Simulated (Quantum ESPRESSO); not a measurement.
# Band extrema and thermoelectric coefficients of MgO2, part 2 of 5

Aim: where do the bands of MgO2 have their extrema, how heavy are electrons and holes, and what Seebeck coefficient follows?

Quantum ESPRESSO 7.5; DFT PBEsol, scalar-relativistic, plane waves, PseudoDojo stringent norm-conserving pseudopotentials.

So far, gap on the ground-state mesh (eV): step 2 (a first look on a coarse mesh) 2.17.

### 3. Relaxing the structure

Band edges move by tens of meV for each per cent of volume, so cell and ions are relaxed before anything is read from the bands.

The input, relax.in:

```
 &control
    calculation='vc-relax',
    prefix='x',
    outdir='./tmp',
    pseudo_dir='./pseudo',
    tprnfor=.true.,
    tstress=.true.,
    forc_conv_thr=2.0d-05,
    etot_conv_thr=1.0d-07,
    nstep=40,
 /
 &system
    ibrav=0,
    nat=3,
    ntyp=2,
    ecutwfc=92.0,
    occupations='fixed',
    nbnd=13,
 /
 &electrons
    conv_thr=1.0d-11,
    mixing_beta=0.7,
    electron_maxstep=100,
 /
 &ions
 /
 &cell
    press_conv_thr=0.1,
 /
ATOMIC_SPECIES
 Mg     24.3050  Mg.upf
 O      15.9990  O.upf
CELL_PARAMETERS angstrom
     1.604760873    0.926509122    3.493979000
    -1.604760873    0.926509122    3.493979000
     0.000000000   -1.853018244    3.493979000
ATOMIC_POSITIONS crystal
 Mg     0.000000000   0.000000000   0.000000000
 O      0.428786000   0.428786000   0.428786000
 O      0.571214000   0.571214000   0.571214000
K_POINTS automatic
 9 9 9 0 0 0
```

Run with:

```sh
$ OMP_NUM_THREADS=1 mpirun -n 4 pw.x -nk 4 -in relax.in > relax.out
```

Log:

```text
[banner, memory and clock lines left out]
Program PWSCF v.7.5

     Message from routine setup:
     using ibrav=0 with symmetry is DISCOURAGED, use correct ibrav instead

     G-vector sticks info

     bravais-lattice index     =            0
     lattice parameter (alat)  =       7.4738  a.u.
     unit-cell volume          =     210.3431 (a.u.)^3
     number of atoms/cell      =            3
     number of atomic types    =            2
     number of electrons       =        22.00
     number of Kohn-Sham states=           13
     kinetic-energy cutoff     =      92.0000  Ry
     charge density cutoff     =     368.0000  Ry
     scf convergence threshold =      1.0E-11
     mixing beta               =       0.7000
     number of iterations used =            8  plain     mixing
     energy convergence thresh.=      1.0E-07
     force convergence thresh. =      2.0E-05
     press convergence thresh. =      1.0E-01
     Exchange-correlation= PBESOL
                           (   1   4  10   8   0   0   0)
     nstep                     =           40

     celldm(1)=   7.473757  celldm(2)=   0.000000  celldm(3)=   0.000000
     celldm(4)=   0.000000  celldm(5)=   0.000000  celldm(6)=   0.000000

     crystal axes: (cart. coord. in units of alat)
               a(1) = (   0.405761   0.234266   0.883446 )
               a(2) = (  -0.405761   0.234266   0.883446 )
               a(3) = (   0.000000  -0.468532   0.883446 )

     reciprocal axes: (cart. coord. in units 2 pi/alat)
               b(1) = (  1.232253  0.711441  0.377310 )
               b(2) = ( -1.232253  0.711441  0.377310 )
               b(3) = (  0.000000 -1.422883  0.377310 )

     PseudoPot. # 1 for Mg read from file:
     ./pseudo/Mg.upf
     Pseudo is Norm-conserving, Zval = 10.0
     Using radial grid of 1510 points,  4 beta functions with:
                l(1) =   0
                l(2) =   0
                l(3) =   1
                l(4) =   1

     PseudoPot. # 2 for O  read from file:
     ./pseudo/O.upf
     Pseudo is Norm-conserving + core correction, Zval =  6.0
     Using radial grid of  936 points,  5 beta functions with:
                l(1) =   0
                l(2) =   0
                l(3) =   1
                l(4) =   1
                l(5) =   2

     atomic species   valence    mass     pseudopotential
     Mg               10.00    24.30500     Mg( 1.00)
     O                 6.00    15.99900     O ( 1.00)

     12 Sym. Ops., with inversion, found

   Cartesian axes

     site n.     atom                  positions (alat units)
         1        Mg     tau(   1) = (   0.0000000   0.0000000   0.0000000  )
         2        O      tau(   2) = (  -0.0000000  -0.0000000   1.1364283  )
         3        O      tau(   3) = (   0.0000000   0.0000000   1.5139108  )

     number of k points=    85
                       cart. coord. in units 2pi/alat
        k(    1) = (   0.0000000   0.0000000   0.0000000), wk =   0.0027435
        k(    2) = (   0.0000000  -0.1580981   0.0419234), wk =   0.0164609
        k(    3) = (   0.0000000  -0.3161962   0.0838467), wk =   0.0164609
        k(    4) = (   0.0000000  -0.4742943   0.1257701), wk =   0.0164609
        k(    5) = (   0.0000000  -0.6323924   0.1676934), wk =   0.0164609
        k(    6) = (  -0.1369170  -0.0790490   0.0838467), wk =   0.0164609
        k(    7) = (  -0.1369170  -0.2371471   0.1257701), wk =   0.0329218
        k(    8) = (  -0.1369170  -0.3952452   0.1676934), wk =   0.0329218
        k(    9) = (  -0.1369170  -0.5533433   0.2096168), wk =   0.0329218
        k(   10) = (  -0.1369170   0.7114414  -0.1257701), wk =   0.0329218
        k(   11) = (  -0.1369170   0.5533433  -0.0838467), wk =   0.0329218
        k(   12) = (  -0.1369170   0.3952452  -0.0419234), wk =   0.0329218
        k(   13) = (  -0.1369170   0.2371471  -0.0000000), wk =   0.0164609
        k(   14) = (  -0.2738339  -0.1580981   0.1676934), wk =   0.0164609
        k(   15) = (  -0.2738339  -0.3161962   0.2096168), wk =   0.0329218
        k(   16) = (  -0.2738339  -0.4742943   0.2515401), wk =   0.0329218
[...]
Dense  grid:    25079 G-vectors     FFT dimensions: (  45,  45,  45)

     Initial potential from superposition of free atoms

     starting charge      21.9992, renormalised to      22.0000
     Starting wfcs are   13 randomized atomic wfcs

     per-process dynamical memory:    35.7 Mb

     Self-consistent Calculation

     iteration #  1     ecut=    92.00 Ry     beta= 0.70
     Davidson diagonalization with overlap
     ethr =  1.00E-02,  avg # of iterations =  3.5

     total energy              =    -184.56217264 Ry
     estimated scf accuracy    <       0.31398364 Ry

     iteration #  2     ecut=    92.00 Ry     beta= 0.70
     Davidson diagonalization with overlap
     ethr =  1.43E-03,  avg # of iterations =  2.3

     total energy              =    -184.63486660 Ry
     estimated scf accuracy    <       0.10261932 Ry

     iteration #  3     ecut=    92.00 Ry     beta= 0.70
     Davidson diagonalization with overlap
     ethr =  4.66E-04,  avg # of iterations =  2.1

     total energy              =    -184.65672486 Ry
     estimated scf accuracy    <       0.00282529 Ry

     iteration #  4     ecut=    92.00 Ry     beta= 0.70
     Davidson diagonalization with overlap
     ethr =  1.28E-05,  avg # of iterations =  2.5

     total energy              =    -184.65708987 Ry
     estimated scf accuracy    <       0.00020394 Ry

     iteration #  5     ecut=    92.00 Ry     beta= 0.70
     Davidson diagonalization with overlap
     ethr =  9.27E-07,  avg # of iterations =  2.4

     total energy              =    -184.65711323 Ry
     estimated scf accuracy    <       0.00000686 Ry

     iteration #  6     ecut=    92.00 Ry     beta= 0.70
     Davidson diagonalization with overlap
     ethr =  3.12E-08,  avg # of iterations =  2.4

     total energy              =    -184.65711555 Ry
     estimated scf accuracy    <       0.00000077 Ry

     iteration #  7     ecut=    92.00 Ry     beta= 0.70
     Davidson diagonalization with overlap
     ethr =  3.51E-09,  avg # of iterations =  2.0

     total energy              =    -184.65711565 Ry
     estimated scf accuracy    <       0.00000002 Ry

     iteration #  8     ecut=    92.00 Ry     beta= 0.70
     Davidson diagonalization with overlap
     ethr =  1.11E-10,  avg # of iterations =  2.7

     total energy              =    -184.65711566 Ry
     estimated scf accuracy    <          6.3E-09 Ry

     iteration #  9     ecut=    92.00 Ry     beta= 0.70
     Davidson diagonalization with overlap
[...]
c_bands:  1 eigenvalues not converged
[...]
total energy              =    -184.65796061 Ry
[...]
iteration #  4     ecut=    92.00 Ry     beta= 0.70
     Davidson diagonalization with overlap
     ethr =  1.41E-05,  avg # of iterations =  2.1

     total energy              =    -184.65837377 Ry
     estimated scf accuracy    <       0.00015760 Ry

     iteration #  5     ecut=    92.00 Ry     beta= 0.70
     Davidson diagonalization with overlap
     ethr =  7.16E-07,  avg # of iterations =  2.2

     total energy              =    -184.65839764 Ry
     estimated scf accuracy    <       0.00000223 Ry

     iteration #  6     ecut=    92.00 Ry     beta= 0.70
     Davidson diagonalization with overlap
     ethr =  1.01E-08,  avg # of iterations =  2.5

     total energy              =    -184.65839837 Ry
     estimated scf accuracy    <       0.00000023 Ry

     iteration #  7     ecut=    92.00 Ry     beta= 0.70
     Davidson diagonalization with overlap
     ethr =  1.07E-09,  avg # of iterations =  2.0

     total energy              =    -184.65839842 Ry
     estimated scf accuracy    <          2.4E-09 Ry

     iteration #  8     ecut=    92.00 Ry     beta= 0.70
     Davidson diagonalization with overlap
     ethr =  1.08E-11,  avg # of iterations =  3.4

     total energy              =    -184.65839842 Ry
     estimated scf accuracy    <          1.9E-09 Ry

     iteration #  9     ecut=    92.00 Ry     beta= 0.70
     Davidson diagonalization with overlap
     ethr =  8.84E-12,  avg # of iterations =  2.0

     total energy              =    -184.65839842 Ry
     estimated scf accuracy    <          1.6E-11 Ry

     iteration # 10     ecut=    92.00 Ry     beta= 0.70
     Davidson diagonalization with overlap
     ethr =  1.00E-13,  avg # of iterations =  2.0

     total energy              =    -184.65839842 Ry
     estimated scf accuracy    <          2.5E-12 Ry

     iteration # 11     ecut=    92.00 Ry     beta= 0.70
     Davidson diagonalization with overlap
     ethr =  1.00E-13,  avg # of iterations =  1.0

     End of self-consistent calculation

          k = 0.0000 0.0000 0.0000 (  2989 PWs)   bands (ev):

[...]
k = 0.0000-0.4804 0.1271 (  3029 PWs)   bands (ev):

[...]
k =-0.1387 0.5605-0.0848 (  3026 PWs)   bands (ev):

[...]
k =-0.1387 0.4003-0.0424 (  3023 PWs)   bands (ev):

[...]
k =-0.1387 0.2402-0.0000 (  3023 PWs)   bands (ev):

[...]
k =-0.2774 0.8007-0.0848 (  3031 PWs)   bands (ev):

[...]
k =-0.2774 0.6405-0.0424 (  3025 PWs)   bands (ev):

[...]
k =-0.4160 0.8807-0.0424 (  3022 PWs)   bands (ev):

[...]
k = 0.0000-0.3203 0.2119 (  3015 PWs)   bands (ev):

[...]
k =-0.0000 0.6405-0.0424 (  3033 PWs)   bands (ev):

[...]
k = 0.0000 0.3203 0.0424 (  3025 PWs)   bands (ev):

[...]
k =-0.1387 0.8807-0.0424 (  3021 PWs)   bands (ev):

[...]
k =-0.2774-0.3203 0.3390 (  3030 PWs)   bands (ev):

[...]
k =-0.4160-0.2402 0.3814 (  3044 PWs)   bands (ev):

[...]
k = 0.6934 0.0801-0.2119 (  3039 PWs)   bands (ev):

[...]
k = 0.5547 0.3203-0.2119 (  3034 PWs)   bands (ev):

[...]
k = 0.5547 0.1601-0.1695 (  3026 PWs)   bands (ev):

[...]
k = 0.4160 0.2402-0.1271 (  3024 PWs)   bands (ev):

[...]
k = 0.0000-0.1601 0.2966 (  2993 PWs)   bands (ev):

[...]
k =-0.0000-0.3203 0.3390 (  3019 PWs)   bands (ev):

[...]
k = 0.0000 0.8007 0.0424 (  3025 PWs)   bands (ev):

[...]
k = 0.0000 0.6405 0.0848 (  3038 PWs)   bands (ev):

[...]
k =-0.1387-0.0801 0.3390 (  3002 PWs)   bands (ev):

[...]
k =-0.1387-0.2402 0.3814 (  3008 PWs)   bands (ev):

[...]
k =-0.1387 0.8807 0.0848 (  3025 PWs)   bands (ev):

[...]
k =-0.1387 0.7206 0.1271 (  3024 PWs)   bands (ev):

[...]
k =-0.2774-0.1601 0.4238 (  3026 PWs)   bands (ev):

[...]
k =-0.2774 1.1209 0.0848 (  3025 PWs)   bands (ev):

[...]
k =-0.2774 0.9608 0.1271 (  3014 PWs)   bands (ev):

[...]
k =-0.2774 0.8007 0.1695 (  3014 PWs)   bands (ev):

[...]
k = 0.8321 0.4804-0.2543 (  3038 PWs)   bands (ev):

[...]
k = 0.8321 0.3203-0.2119 (  3023 PWs)   bands (ev):

[...]
k = 0.6934 0.4003-0.1695 (  3035 PWs)   bands (ev):

[...]
k = 0.0000-0.0000 0.3814 (  2996 PWs)   bands (ev):

[...]
k =-0.0000-0.1601 0.4238 (  3004 PWs)   bands (ev):

[...]
k = 0.0000 1.1209 0.0848 (  3011 PWs)   bands (ev):

   -66.3808 -33.3722 -33.3545 -33.3417 -14.3374  -9.0298   0.9589   1.9246
     2.6529   5.8488   6.3898   9.9318  13.4209

          k = 0.0000 0.9608 0.1271 (  3024 PWs)   bands (ev):

   -66.3799 -33.3700 -33.3670 -33.3446 -14.2621  -8.7681   0.4491   1.7184
     2.4864   5.0785   6.3288  10.2716  14.5915

          k =-0.1387-0.0801 0.4661 (  3009 PWs)   bands (ev):

   -66.3816 -33.3747 -33.3428 -33.3393 -14.3991  -9.2565   1.2758   2.5345
     2.6481   6.2995   6.7320   9.5117  12.2369

          k =-0.1387 1.2010 0.1271 (  3022 PWs)   bands (ev):

   -66.3811 -33.3732 -33.3505 -33.3414 -14.3304  -9.1747   1.1905   2.1882
     2.5502   5.8827   6.6076   9.7301  12.9757

          k =-0.1387 1.0408 0.1695 (  3017 PWs)   bands (ev):

   -66.3802 -33.3705 -33.3619 -33.3452 -14.2655  -8.9242   0.7631   1.9268
     2.3429   5.2253   6.4512  10.0847  14.2359

          k = 0.9707 0.5605-0.2119 (  3011 PWs)   bands (ev):

   -66.3808 -33.3725 -33.3544 -33.3418 -14.3019  -9.1349   1.1055   2.1092
     2.5181   5.6253   6.6360   9.7972  13.2554

          k =-0.0000 0.0000 0.5085 (  2996 PWs)   bands (ev):

   -66.3819 -33.3759 -33.3382 -33.3382 -14.3928  -9.4204   1.5151   2.7209
     2.7209   6.7287   6.7287   9.2221  11.6838

          k = 0.0000 1.2810 0.1695 (  3016 PWs)   bands (ev):

   -66.3816 -33.3750 -33.3428 -33.3392 -14.3547  -9.3749   1.4801   2.4883
     2.6678   6.4071   6.6907   9.3946  12.1067

     highest occupied, lowest unoccupied level (ev):     6.7320    9.2221

!    total energy              =    -184.65839842 Ry
     estimated scf accuracy    <          2.0E-14 Ry

     The total energy is the sum of the following terms:
     one-electron contribution =     -96.01429357 Ry
     hartree contribution      =      54.75079407 Ry
     xc contribution           =     -32.16069229 Ry
     ewald contribution        =    -111.23420663 Ry

     convergence has been achieved in  11 iterations

     Forces acting on atoms (cartesian axes, Ry/au):

     atom    1 type  1   force =     0.00000000    0.00000000    0.00000000
     atom    2 type  2   force =    -0.00000000    0.00000000   -0.00001408
     atom    3 type  2   force =    -0.00000000   -0.00000000    0.00001408

     Total force =     0.000020     Total SCF correction =     0.000000

     Computing stress (Cartesian axis) and pressure

          total   stress  (Ry/bohr**3)                   (kbar)     P=       -0.06
  -0.00000049  -0.00000000   0.00000000           -0.07       -0.00        0.00
   0.00000000  -0.00000049   0.00000000            0.00       -0.07        0.00
   0.00000000  -0.00000000  -0.00000015            0.00       -0.00       -0.02

     XML data file, charge density, pseudopotentials, collected wavefunctions
```

The job ended after 1.9 min (4 MPI ranks of Arm Neoverse V2, shared host; peak memory 0.08 GiB; 7.4 min of CPU time).

Relaxation path:

| step | energy less that of the first step (eV) | largest force (eV/Å) | volume (Å³) |
| --- | --- | --- | --- |
| 1 | 0.0000 | 0.2960 | 31.17 |
| 2 | -0.0142 | 0.2573 | 30.42 |
| 3 | -0.0174 | 0.0037 | 30.12 |
| 4 | -0.0175 | 0.0225 | 30.07 |
| 5 | -0.0176 | 0.0196 | 30.05 |
| 6 | -0.0176 | 0.0052 | 30.05 |
| 7 | -0.0176 | 0.0006 | 30.06 |
| 8 | -0.0176 | 0.0003 | 30.06 |
| 9 | -0.0175 | 0.0004 | 30.06 |

| conventional cell, symmetrised | before | after | change |
| --- | --- | --- | --- |
| a (Å) | 3.210 | 3.169 | -1.3 % |
| b (Å) | 3.210 | 3.169 | -1.3 % |
| c (Å) | 10.482 | 10.370 | -1.1 % |
| volume (Å³/atom) | 10.39 | 10.02 | -3.6 % |

The relaxed structure:

```xyz
3
Lattice="1.5844 0.9147 3.4567 -1.5844 0.9147 3.4567 0.0000 -1.8295 3.4567" Properties=species:S:1:pos:R:3 pbc="T T T"
Mg    0.0000    0.0000    0.0000
O     0.0000    0.0000    4.4501
O     0.0000    0.0000    5.9201
```

This step gave:

```yaml
free_energy: -2512.4055 eV
energy_per_atom: -837.4685 eV
volume_per_atom: 10.02 Å³
pressure: -0.005333 GPa
gap_on_the_ground_state_mesh: 2.490 eV
```

The relaxation ends with a largest force of 3.6e-4 eV/Å.

(Continued in part 3 of 5.)

[Launcher and loader lines and one remark on files are left out of these logs.]

[Logs are printed without paths, hosts, clocks, repeated set-up lines and the standing remarks that a program may print on its own settings, such as how far it seeks lower states.]

[Hosts, paths, dates, database ids (printed as entryN), source tags and the programs' standing remarks are cut or masked in the printed files.]
